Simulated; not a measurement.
**ZnSe (F-43m): least direct gap against volume**

The cell of ZnSe (F-43m) is scaled evenly and the response computed anew at each volume, on one mesh.

It takes space group F-43m (No. 216, cubic). The conventional cell has a = 5.668 Å, b = 5.668 Å, c = 5.668 Å, α = 90.00°, β = 90.00°, γ = 90.00°. Se on site c is surrounded by 4 Zn at 2.45 Å. Around Zn on site a lie 4 Se at 2.45 Å.

Method: PBE, independent particles, k-mesh 8×8×8 with interpolation inside its cells, Gaussian parameter 0.1 eV.

Launch of the response step: `dft run input.yaml --threads 4 --pin off --max-ram 8192MiB --backend cpu --events-out ev --progress --plain --runs-dir out`. The series took 37 s in all, on 4 threads of Arm Neoverse V2, on a shared host.

```tsv
V/V₀	V (Å³, primitive cell)	least direct gap (eV)
0.94	42.78	1.541
0.96	43.69	1.454
0.98	44.60	1.369
1.00	45.51	1.288
1.02	46.42	?
1.04	47.33	1.133
1.06	48.24	1.060
```

For small changes the quantity should be close to linear in ln V.

Working, on the rows shown:

| x = ln(V/V₀) | y = least direct gap |
| --- | --- |
| -0.0618754 | 1.541 |
| -0.040822 | 1.454 |
| -0.0202027 | 1.369 |
| 0 | 1.288 |
| 0.0392207 | 1.133 |
| 0.0582689 | 1.06 |

Means: x̄ = -0.0042351, ȳ = 1.3075. Σ(x − x̄)(y − ȳ) = -0.04294, Σ(x − x̄)² = 0.01073. Slope = -0.04294 / 0.01073 = -4.002; intercept = ȳ − slope · x̄ = 1.2906. The line misses the rows shown by at most 0.0028 eV.

What does the fit predict for the withheld row, and how well does it do?

At x = 0.019803 the line gives y = 1.2113 eV. The run gave 1.209 eV, so the interpolation is off by 0.0023 eV, 0.5 % of the range in the table.

Between the rows on either side of x = 0 the slope is (1.209 − 1.369) / (0.019803 − (-0.020203)) = -3.999. That is a volume deformation potential of -4.0 eV: the least direct gap on this mesh widens by 40 meV for each per cent of compression. PBE gaps are as a rule too small. Spin-orbit coupling is left out.

[Logs are printed without paths, hosts, clocks, repeated set-up lines and the standing remarks that a program may print on its own settings, such as how far it seeks lower states.]
